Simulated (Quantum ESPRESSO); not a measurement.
### BaTiO3 (Pm-3m): zone-centre phonons

Symmetry: Pm-3m, No. 221, cubic system. Conventional cell: a = 3.945 Å, b = 3.945 Å, c = 3.945 Å, α = 90.00°, β = 90.00°, γ = 90.00°. Nearest to Ba lie 12 O at 2.79 Å. Nearest to Ti lie 6 O at 1.97 Å. O has 2 Ti at 1.97 Å and 4 Ba at 2.79 Å nearest. Farther neighbours and most contacts between anions are not listed.

```
Ba Ti O
1.0
     3.94542    0.00000    0.00000
     0.00000    3.94542    0.00000
     0.00000    0.00000    3.94542
Ba Ti O
1 1 3
Direct
  0.50000 0.50000 0.50000
  0.00000 0.00000 0.00000
  0.50000 0.00000 0.00000
  0.00000 0.50000 0.00000
  0.00000 0.00000 0.50000
```

```yaml
method: DFT LDA, scalar-relativistic, plane waves, GBRV ultrasoft pseudopotentials
program: Quantum ESPRESSO 7.5
settings_of_one_run: cutoff 55 Ry, 8×8×8 k-mesh, fixed occupations, response threshold 1.00e-18, field response on, q point (0, 0, 0)
notes: These are harmonic frequencies at zero temperature: anharmonic shifts and linewidths and thermal expansion are left out. Spin-orbit coupling is left out, which can matter for the heavy elements here.
space_group_after_relaxation: Pm-3m
volume_per_atom: 12.3 Å³
gap_on_the_k_mesh: 1.80 eV
highest_optical_zone_centre_mode_no_lo_to_term: 477.7 cm⁻¹
lowest_optical_zone_centre_mode: -156.7 cm⁻¹
highest_mode_moved_by_the_lo_to_term: 676.2 cm⁻¹
mean_high_frequency_dielectric_constant: 6.74
largest_born_charge_in_size_third_of_the_trace: 7.36 e
imaginary_optical_modes_at_the_zone_centre_no_q_mesh_in_this_session: yes
```

At the LDA level the optical modes of BaTiO3 (Pm-3m) at the zone centre (no LO-TO term) run from 157i to 478 cm⁻¹, so the structure is a saddle point, with 3 modes beyond 10i cm⁻¹ there. Along the directions run, the highest mode that the macroscopic field moves lies at 676 cm⁻¹.

Measured cost of this study's runs, whether or not they are used above (LDA, BaTiO3, 5 atoms), on shared hosts:

| program | run | k-mesh | cutoff | hardware | runs | wall time |
| --- | --- | --- | --- | --- | --- | --- |
| Quantum ESPRESSO's pw.x | SCF | 4×4×4 | 55 Ry | 4 MPI ranks of Arm Neoverse V1 | 1 | 10 s |
| Quantum ESPRESSO's pw.x | cell relaxation | 6×6×6 | 66 Ry | 4 MPI ranks of Arm Neoverse V1 | 1 | 98 s |
| Quantum ESPRESSO's pw.x | SCF | 8×8×8 | 55 Ry | 4 MPI ranks of Arm Neoverse V1 | 5 | 22 to 34 s each |
| Quantum ESPRESSO's ph.x | phonons by linear response | 8×8×8 | 55 Ry | 4 MPI ranks of Arm Neoverse V1 | 2 | 14 min each |
| Quantum ESPRESSO's dynmat.x | zone-centre modes, IR and Raman | 8×8×8 | 55 Ry | 1 thread of Arm Neoverse V1 | 2 | 0.44 to 0.46 s each |

Each time is that of one step. Some steps read the files of earlier runs, which need not all be listed here.

[Host names and launcher messages were left out of these logs when they were recorded.]

[Logs are printed without paths, hosts, clocks, repeated set-up lines and the standing remarks that a program may print on its own settings, such as how far it seeks lower states.]

[Hosts, paths, dates, database ids (printed as entryN), source tags and the programs' standing remarks are cut or masked in the printed files.]
